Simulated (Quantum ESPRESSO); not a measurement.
## RbFeF3: parallel and opposed starts

Does RbFeF3 prefer parallel or opposed moments, or none?

Program: Quantum ESPRESSO 7.5. Level of theory: LDA; plane waves with GBRV 1.5 LDA potentials, no spin-orbit coupling. Results are calculated unless marked as measured.

**1. Starting point**

Symmetry: Pm-3m, No. 221, cubic system. Conventional cell: a = 4.221 Å, b = 4.221 Å, c = 4.221 Å, α = 90.00°, β = 90.00°, γ = 90.00°. Nearest to Rb lie 12 F at 2.98 Å. Nearest to Fe lie 6 F at 2.11 Å. F has 2 Fe at 2.11 Å and 4 Rb at 2.98 Å nearest. Farther neighbours and most contacts between anions are not listed.

The cell comes from Materials Project 2023-11-01, a database of computed structures, and need not be the stable phase.

**2. Start 1: ferro +**

The signs are those of the starting moments on the seeded atoms, the atoms that are given a moment.

File pw.in:

```
&CONTROL
  calculation = 'scf'
  prefix = 'pwscf'
  outdir = './tmp'
  pseudo_dir = './pseudo'
  disk_io = 'nowf'
/
&SYSTEM
  ibrav = 0
  celldm(1) = 8
  nat = 5
  ntyp = 3
  ecutwfc = 40
  ecutrho = 280
  nbnd = 34
  occupations = 'smearing'
  smearing = 'fd'
  degauss = 0.00367493
  nspin = 2
  starting_magnetization(1) = 0
  starting_magnetization(2) = 0.25
  starting_magnetization(3) = 0
/
&ELECTRONS
  conv_thr = 1d-08
  electron_maxstep = 150
  mixing_beta = 0.3
/
ATOMIC_SPECIES
Rb     85.4678 rb_lda_v1.uspp.F.UPF
Fe     55.8450 fe_lda_v1.5.uspp.F.UPF
F      18.9984 f_lda_v1.4.uspp.F.UPF
CELL_PARAMETERS alat
   0.9969947006972    0.0000000000000    0.0000000000000
   0.0000000000000    0.9969947006972    0.0000000000000
   0.0000000000000    0.0000000000000    0.9969947006972
ATOMIC_POSITIONS crystal
Rb      0.0000000000    0.0000000000    0.0000000000
Fe      0.5000000000    0.5000000000    0.5000000000
F       0.0000000000    0.5000000000    0.5000000000
F       0.5000000000    0.0000000000    0.5000000000
F       0.5000000000    0.5000000000    0.0000000000
K_POINTS automatic
6 6 6 0 0 0
```

Command:

```bash
$ OMP_NUM_THREADS=1 mpirun -n 4 pw.x -nk 4 -in pw.in > pw.out
```

Output:

```text
Program PWSCF v.7.5 starts

     Message from routine setup:
     using ibrav=0 with symmetry is DISCOURAGED, use correct ibrav instead

     K-points division:     npool     =       4
     Subspace diagonalization in iterative solution of the eigenvalue problem:

     G-vector sticks info
     --------------------
     sticks:   dense  smooth     PW     G-vecs:    dense   smooth      PW
     Sum        1425     805    241                40243    17269    2945

     Using Slab Decomposition

     bravais-lattice index     =            0
     lattice parameter (alat)  =       8.0000  a.u.
     unit-cell volume          =     507.3977 (a.u.)^3
     number of atoms/cell      =            5
     number of atomic types    =            3
     number of electrons       =        46.00
     number of Kohn-Sham states=           34
     kinetic-energy cutoff     =      40.0000  Ry
     charge density cutoff     =     280.0000  Ry
     scf convergence threshold =      1.0E-08
     mixing beta               =       0.3000
     number of iterations used =            8  plain     mixing
     Exchange-correlation=  SLA  PZ   NOGX NOGC
                           (   1   1   0   0   0   0   0)

     celldm(1)=   8.000000  celldm(2)=   0.000000  celldm(3)=   0.000000
     celldm(4)=   0.000000  celldm(5)=   0.000000  celldm(6)=   0.000000

     crystal axes: (cart. coord. in units of alat)
               a(1) = (   0.996995   0.000000   0.000000 )
               a(2) = (   0.000000   0.996995   0.000000 )
               a(3) = (   0.000000   0.000000   0.996995 )

     reciprocal axes: (cart. coord. in units 2 pi/alat)
               b(1) = (  1.003014  0.000000  0.000000 )
               b(2) = (  0.000000  1.003014  0.000000 )
               b(3) = (  0.000000  0.000000  1.003014 )

     PseudoPot. # 1 for Rb read from file:
     rb_lda_v1.uspp.F.UPF
     Pseudo is Ultrasoft + core correction, Zval =  9.0
     Generated by new atomic code, or converted to UPF format
     Using radial grid of  881 points,  6 beta functions with:
                l(1) =   0
                l(2) =   0
                l(3) =   1
                l(4) =   1
                l(5) =   2
                l(6) =   2
     Q(r) pseudized with  8 coefficients,  rinner =    1.900   1.900   1.900
                                                       1.900   1.900

     PseudoPot. # 2 for Fe read from file:
     fe_lda_v1.5.uspp.F.UPF
     Pseudo is Ultrasoft + core correction, Zval = 16.0
     Generated by new atomic code, or converted to UPF format
     Using radial grid of  861 points,  6 beta functions with:
                l(1) =   0
                l(2) =   0
                l(3) =   1
                l(4) =   1
                l(5) =   2
                l(6) =   2
     Q(r) pseudized with  8 coefficients,  rinner =    1.000   1.000   1.000
                                                       1.000   1.000

     PseudoPot. # 3 for F  read from file:
     f_lda_v1.4.uspp.F.UPF
     Pseudo is Ultrasoft, Zval =  7.0
     Generated by new atomic code, or converted to UPF format
     Using radial grid of  799 points,  4 beta functions with:
                l(1) =   0
                l(2) =   0
                l(3) =   1
                l(4) =   1
     Q(r) pseudized with  8 coefficients,  rinner =    0.950   0.950   0.950

     atomic species   valence    mass     pseudopotential
     Rb                9.00    85.46780     Rb( 1.00)
     Fe               16.00    55.84500     Fe( 1.00)
     F                 7.00    18.99840     F ( 1.00)

     Starting magnetic structure
     atomic species   magnetization
     Rb              0.000
     Fe              0.250
     F               0.000

     48 Sym. Ops., with inversion, found

   Cartesian axes

     site n.     atom                  positions (alat units)
         1        Rb     tau(   1) = (   0.0000000   0.0000000   0.0000000  )
         2        Fe     tau(   2) = (   0.4984974   0.4984974   0.4984974  )
         3        F      tau(   3) = (   0.0000000   0.4984974   0.4984974  )
         4        F      tau(   4) = (   0.4984974   0.0000000   0.4984974  )
         5        F      tau(   5) = (   0.4984974   0.4984974   0.0000000  )

     number of k points=    20  Fermi-Dirac smearing, width (Ry)=  0.0037
                       cart. coord. in units 2pi/alat
        k(    1) = (   0.0000000   0.0000000   0.0000000), wk =   0.0046296
        k(    2) = (   0.0000000   0.0000000   0.1671691), wk =   0.0277778
        k(    3) = (   0.0000000   0.0000000   0.3343381), wk =   0.0277778
        k(    4) = (   0.0000000   0.0000000  -0.5015072), wk =   0.0138889
        k(    5) = (   0.0000000   0.1671691   0.1671691), wk =   0.0555556
        [... 15 further k-points ...]

     Dense  grid:    40243 G-vectors     FFT dimensions: (  45,  45,  45)

     Smooth grid:    17269 G-vectors     FFT dimensions: (  36,  36,  36)

     Check: negative core charge=   -0.000019
     Generating pointlists ...
     new r_m :   0.2908 (alat units)  2.3264 (a.u.) for type    1
     new r_m :   0.2056 (alat units)  1.6450 (a.u.) for type    2
     new r_m :   0.2056 (alat units)  1.6450 (a.u.) for type    3

     Initial potential from superposition of free atoms

     starting charge      44.4956, renormalised to      46.0000

     negative rho (up, down):  3.382E-02 3.383E-02
     Starting wfcs are   35 randomized atomic wfcs

     Self-consistent Calculation

     iteration #  1     ecut=    40.00 Ry     beta= 0.30
     Davidson diagonalization with overlap
     ethr =  1.00E-02,  avg # of iterations =  3.7

     Threshold (ethr) on eigenvalues was too large:
     Diagonalizing with lowered threshold

     Davidson diagonalization with overlap
     ethr =  2.68E-04,  avg # of iterations =  3.0

     negative rho (up, down):  3.316E-02 3.317E-02

     total energy              =    -449.58402869 Ry
     estimated scf accuracy    <       0.13224522 Ry

     total magnetization       =     4.00 Bohr mag/cell
     absolute magnetization    =     4.00 Bohr mag/cell

     iteration #  2     ecut=    40.00 Ry     beta= 0.30
     Davidson diagonalization with overlap
     ethr =  2.87E-04,  avg # of iterations =  2.3

     negative rho (up, down):  3.279E-02 3.280E-02

     total energy              =    -449.57974433 Ry
     estimated scf accuracy    <       0.03776884 Ry

     total magnetization       =     4.00 Bohr mag/cell
     absolute magnetization    =     4.00 Bohr mag/cell

     iteration #  3     ecut=    40.00 Ry     beta= 0.30
     Davidson diagonalization with overlap
     ethr =  8.21E-05,  avg # of iterations =  2.6

     negative rho (up, down):  3.283E-02 3.284E-02

     total energy              =    -449.58286540 Ry
     estimated scf accuracy    <       0.00550007 Ry

     total magnetization       =     4.00 Bohr mag/cell
     absolute magnetization    =     4.01 Bohr mag/cell

     [... further iterations left out ...]

     iteration #  7     ecut=    40.00 Ry     beta= 0.30
     Davidson diagonalization with overlap
     ethr =  1.14E-08,  avg # of iterations =  2.0

     negative rho (up, down):  3.287E-02 3.287E-02

     total energy              =    -449.58336943 Ry
     estimated scf accuracy    <       0.00000105 Ry

     total magnetization       =     4.00 Bohr mag/cell
     absolute magnetization    =     4.02 Bohr mag/cell

     iteration #  8     ecut=    40.00 Ry     beta= 0.30
     Davidson diagonalization with overlap
     ethr =  2.29E-09,  avg # of iterations =  2.0

     negative rho (up, down):  3.287E-02 3.287E-02

     total energy              =    -449.58336971 Ry
     estimated scf accuracy    <       0.00000013 Ry

     total magnetization       =     4.00 Bohr mag/cell
     absolute magnetization    =     4.02 Bohr mag/cell

     iteration #  9     ecut=    40.00 Ry     beta= 0.30
     Davidson diagonalization with overlap
     ethr =  2.81E-10,  avg # of iterations =  2.0

     negative rho (up, down):  3.287E-02 3.287E-02

     total energy              =    -449.58336975 Ry
     estimated scf accuracy    <       0.00000003 Ry

     total magnetization       =     4.00 Bohr mag/cell
     absolute magnetization    =     4.02 Bohr mag/cell

     iteration # 10     ecut=    40.00 Ry     beta= 0.30
     Davidson diagonalization with overlap
     ethr =  5.71E-11,  avg # of iterations =  2.0

     negative rho (up, down):  3.287E-02 3.287E-02

     Magnetic moment per site  (integrated on atomic sphere of radius R)
     atom   1 (R=0.291)  charge=  7.3180  magn= -0.0017
     atom   2 (R=0.206)  charge= 13.4179  magn=  3.4340
     atom   3 (R=0.206)  charge=  6.6562  magn=  0.0915
     atom   4 (R=0.206)  charge=  6.6562  magn=  0.0915
     atom   5 (R=0.206)  charge=  6.6562  magn=  0.0915

     End of self-consistent calculation

     [... lines left out ...]
     the Fermi energy is     7.4797 ev

!    total energy              =    -449.58336976 Ry
     estimated scf accuracy    <          1.3E-09 Ry
     smearing contrib. (-TS)   =      -0.00272811 Ry
     internal energy E=F+TS    =    -449.58064165 Ry

     The total energy is F=E-TS. E is the sum of the following terms:
     one-electron contribution =    -285.74112596 Ry
     hartree contribution      =     163.83112910 Ry
     xc contribution           =     -69.37808365 Ry
     ewald contribution        =    -258.29256115 Ry

     total magnetization       =     4.00 Bohr mag/cell
     absolute magnetization    =     4.02 Bohr mag/cell

     convergence has been achieved in  10 iterations

=------------------------------------------------------------------------------=
   JOB DONE.
=------------------------------------------------------------------------------=
```

The job ended after 11 s (4 MPI ranks of Intel Xeon Platinum 8488C (Sapphire Rapids), shared host; peak memory 0.48 GiB).

Spin moment in the atom's sphere by atom:

```csv
atom,spin moment in the atom's sphere (μB)
Rb1,0.00
Fe2,3.43
F3,0.09
F4,0.09
F5,0.09
```

Numbers from this step:

```
smearing term TS       : 0.03712 eV
magnetization          : 4 μB
absolute magnetization : 4.02 μB
final state            : ferromagnetic
```

**3. Start 2: antiferro q=(1/2,1/2,1/2) +−**

The cell is doubled to 10 atoms to hold this order. The wavevector q is in fractions of the reciprocal vectors of the crystal's primitive cell, as the cells of these inputs are built from it; moments change sign between cells as cos(2π q·R).

File pw.in:

```
&CONTROL
  calculation = 'scf'
  prefix = 'pwscf'
  outdir = './tmp'
  pseudo_dir = './pseudo'
  disk_io = 'nowf'
/
&SYSTEM
  ibrav = 0
  celldm(1) = 8
  nat = 10
  ntyp = 4
  ecutwfc = 40
  ecutrho = 280
  nbnd = 60
  occupations = 'smearing'
  smearing = 'fd'
  degauss = 0.00367493
  nspin = 2
  starting_magnetization(1) = 0
  starting_magnetization(2) = 0.25
  starting_magnetization(3) = -0.25
  starting_magnetization(4) = 0
/
&ELECTRONS
  conv_thr = 2d-08
  electron_maxstep = 150
  mixing_beta = 0.3
/
ATOMIC_SPECIES
Rb     85.4678 rb_lda_v1.uspp.F.UPF
Fe1    55.8450 fe_lda_v1.5.uspp.F.UPF
Fe2    55.8450 fe_lda_v1.5.uspp.F.UPF
F      18.9984 f_lda_v1.4.uspp.F.UPF
CELL_PARAMETERS alat
   1.9939894013943    0.0000000000000    0.0000000000000
   0.9969947006972    0.9969947006972    0.0000000000000
   0.9969947006972    0.0000000000000    0.9969947006972
ATOMIC_POSITIONS crystal
Rb      0.0000000000    0.0000000000    0.0000000000
Rb      0.5000000000    0.0000000000    0.0000000000
Fe1     0.7500000000    0.5000000000    0.5000000000
Fe2     0.2500000000    0.5000000000    0.5000000000
F       0.5000000000    0.5000000000    0.5000000000
F       0.0000000000    0.5000000000    0.5000000000
F       0.0000000000    0.0000000000    0.5000000000
F       0.5000000000    0.0000000000    0.5000000000
F       0.0000000000    0.5000000000    0.0000000000
F       0.5000000000    0.5000000000    0.0000000000
K_POINTS automatic
3 6 6 0 0 0
```

Output:

```text
[banner, memory and clock lines left out]
Program PWSCF v.7.5 starts

     Message from routine setup:
     using ibrav=0 with symmetry is DISCOURAGED, use correct ibrav instead

     bravais-lattice index     =            0
     lattice parameter (alat)  =       8.0000  a.u.
     unit-cell volume          =    1014.7954 (a.u.)^3
     number of atoms/cell      =           10
     number of atomic types    =            4
     number of electrons       =        92.00
     number of Kohn-Sham states=           60
     kinetic-energy cutoff     =      40.0000  Ry
     charge density cutoff     =     280.0000  Ry
     scf convergence threshold =      2.0E-08
     mixing beta               =       0.3000
     number of iterations used =            8  plain     mixing
     Exchange-correlation=  SLA  PZ   NOGX NOGC
                           (   1   1   0   0   0   0   0)

     celldm(1)=   8.000000  celldm(2)=   0.000000  celldm(3)=   0.000000
     celldm(4)=   0.000000  celldm(5)=   0.000000  celldm(6)=   0.000000

     crystal axes: (cart. coord. in units of alat)
               a(1) = (   1.993989   0.000000   0.000000 )
               a(2) = (   0.996995   0.996995   0.000000 )
               a(3) = (   0.996995   0.000000   0.996995 )

     reciprocal axes: (cart. coord. in units 2 pi/alat)
               b(1) = (  0.501507 -0.501507 -0.501507 )
               b(2) = (  0.000000  1.003014  0.000000 )
               b(3) = (  0.000000  0.000000  1.003014 )

     PseudoPot. # 1 for Rb read from file:
     rb_lda_v1.uspp.F.UPF
     Pseudo is Ultrasoft + core correction, Zval =  9.0

     PseudoPot. # 2 for Fe read from file:
     fe_lda_v1.5.uspp.F.UPF
     Pseudo is Ultrasoft + core correction, Zval = 16.0

     PseudoPot. # 3 for Fe read from file:
     fe_lda_v1.5.uspp.F.UPF
     Pseudo is Ultrasoft + core correction, Zval = 16.0

     PseudoPot. # 4 for F  read from file:
     f_lda_v1.4.uspp.F.UPF
     Pseudo is Ultrasoft, Zval =  7.0

     atomic species   valence    mass     pseudopotential
     Rb                9.00    85.46780     Rb( 1.00)
     Fe1              16.00    55.84500     Fe( 1.00)
     Fe2              16.00    55.84500     Fe( 1.00)
     F                 7.00    18.99840     F ( 1.00)

     Starting magnetic structure
     atomic species   magnetization
     Rb              0.000
     Fe1             0.250
     Fe2            -0.250
     F               0.000

     48 Sym. Ops., with inversion, found (24 have fractional translation)

   Cartesian axes

     site n.     atom                  positions (alat units)
         1        Rb     tau(   1) = (   0.0000000   0.0000000   0.0000000  )
         2        Rb     tau(   2) = (   0.9969947   0.0000000   0.0000000  )
         3        Fe1    tau(   3) = (   2.4924868   0.4984974   0.4984974  )
         4        Fe2    tau(   4) = (   1.4954921   0.4984974   0.4984974  )
         5        F      tau(   5) = (   1.9939894   0.4984974   0.4984974  )
         6        F      tau(   6) = (   0.9969947   0.4984974   0.4984974  )
         7        F      tau(   7) = (   0.4984974   0.0000000   0.4984974  )
         8        F      tau(   8) = (   1.4954921   0.0000000   0.4984974  )
         9        F      tau(   9) = (   0.4984974   0.4984974   0.0000000  )
        10        F      tau(  10) = (   1.4954921   0.4984974   0.0000000  )

     number of k points=    10  Fermi-Dirac smearing, width (Ry)=  0.0037
                       cart. coord. in units 2pi/alat
        k(    1) = (   0.0000000   0.0000000   0.0000000), wk =   0.0092593
        k(    2) = (   0.0000000   0.0000000   0.1671691), wk =   0.0555556
        k(    3) = (   0.0000000   0.0000000   0.3343381), wk =   0.0555556
        k(    4) = (   0.0000000   0.0000000  -0.5015072), wk =   0.0277778
        k(    5) = (   0.0000000   0.1671691   0.1671691), wk =   0.1111111
        [... 5 further k-points ...]

     Dense  grid:    80251 G-vectors     FFT dimensions: (  90,  64,  64)

     Smooth grid:    34621 G-vectors     FFT dimensions: (  72,  45,  45)

     Check: negative core charge=   -0.000019
     Generating pointlists ...
     new r_m :   0.2908 (alat units)  2.3264 (a.u.) for type    1
     new r_m :   0.2056 (alat units)  1.6450 (a.u.) for type    2
     new r_m :   0.2056 (alat units)  1.6450 (a.u.) for type    3
     new r_m :   0.2056 (alat units)  1.6450 (a.u.) for type    4

     Initial potential from superposition of free atoms

     starting charge      88.9912, renormalised to      92.0000

     negative rho (up, down):  6.613E-02 6.613E-02
     Starting wfcs are   70 randomized atomic wfcs

     Self-consistent Calculation

     iteration #  1     ecut=    40.00 Ry     beta= 0.30
     Davidson diagonalization with overlap
     ethr =  1.00E-02,  avg # of iterations =  2.1

     Threshold (ethr) on eigenvalues was too large:
     Diagonalizing with lowered threshold

     Davidson diagonalization with overlap
     ethr =  2.56E-04,  avg # of iterations =  2.2

     negative rho (up, down):  6.484E-02 6.484E-02

     total energy              =    -899.16860803 Ry
     estimated scf accuracy    <       0.25616541 Ry

     total magnetization       =    -0.00 Bohr mag/cell
     absolute magnetization    =     7.37 Bohr mag/cell

     iteration #  2     ecut=    40.00 Ry     beta= 0.30
     Davidson diagonalization with overlap
     ethr =  2.78E-04,  avg # of iterations =  2.5

     negative rho (up, down):  6.408E-02 6.408E-02

     total energy              =    -899.15487479 Ry
     estimated scf accuracy    <       0.07553233 Ry

     total magnetization       =    -0.00 Bohr mag/cell
     absolute magnetization    =     7.35 Bohr mag/cell

     [... further iterations left out ...]

     iteration # 13     ecut=    40.00 Ry     beta= 0.30
     Davidson diagonalization with overlap
     ethr =  1.54E-09,  avg # of iterations =  1.1

     negative rho (up, down):  6.428E-02 6.428E-02

     total energy              =    -899.16319171 Ry
     estimated scf accuracy    <       0.00000007 Ry

     total magnetization       =     0.00 Bohr mag/cell
     absolute magnetization    =     7.41 Bohr mag/cell

     iteration # 14     ecut=    40.00 Ry     beta= 0.30
     Davidson diagonalization with overlap
     ethr =  7.87E-11,  avg # of iterations =  1.1

     negative rho (up, down):  6.428E-02 6.428E-02

     Magnetic moment per site  (integrated on atomic sphere of radius R)
     atom   1 (R=0.291)  charge=  7.3177  magn=  0.0000
     atom   2 (R=0.291)  charge=  7.3177  magn=  0.0000
     atom   3 (R=0.206)  charge= 13.4280  magn=  3.3471
     atom   4 (R=0.206)  charge= 13.4280  magn= -3.3471
     atom   5 (R=0.206)  charge=  6.6558  magn= -0.0000
     atom   6 (R=0.206)  charge=  6.6558  magn= -0.0000
     atom   7 (R=0.206)  charge=  6.6558  magn= -0.0000
     atom   8 (R=0.206)  charge=  6.6558  magn= -0.0000
     atom   9 (R=0.206)  charge=  6.6558  magn= -0.0000
     atom  10 (R=0.206)  charge=  6.6558  magn= -0.0000

     End of self-consistent calculation

     [... lines left out ...]
     the Fermi energy is     7.5668 ev

!    total energy              =    -899.16319172 Ry
     estimated scf accuracy    <          5.0E-10 Ry
     smearing contrib. (-TS)   =      -0.01389922 Ry
     internal energy E=F+TS    =    -899.14929250 Ry

     The total energy is F=E-TS. E is the sum of the following terms:
     one-electron contribution =    -571.68144977 Ry
     hartree contribution      =     327.86055491 Ry
     xc contribution           =    -138.74327534 Ry
     ewald contribution        =    -516.58512230 Ry

     total magnetization       =    -0.00 Bohr mag/cell
     absolute magnetization    =     7.41 Bohr mag/cell

     convergence has been achieved in  14 iterations
```

Wall time 41 s (4 MPI ranks); peak memory 0.86 GiB; 2.7 min of CPU time.

Spin moment in the atom's sphere by atom:

```csv
atom,spin moment in the atom's sphere (μB)
Rb1,0.00
Rb2,0.00
Fe3,3.35
Fe4,-3.35
F5,0.00
F6,0.00
F7,0.00
F8,0.00
F9,0.00
F10,0.00
```

Numbers from this step:

* smearing term TS: 0.1891 eV
* magnetization: 0 μB
* absolute magnetization: 7.41 μB
* final state: antiferromagnetic

(Continued in part 2 of 2.)

[Logs and program files are shortened in this print: banners, set-up blocks, solver, clock and traceback lines can be left out without a mark of their own.]

[Logs are printed without paths, hosts, clocks, repeated set-up lines and the standing remarks that a program may print on its own settings, such as how far it seeks lower states.]

[Hosts, paths, dates, database ids (printed as entryN), source tags and the programs' standing remarks are cut or masked in the printed files.]

[Where a cell is said to come from a database of computed structures, the database is the Materials Project.]
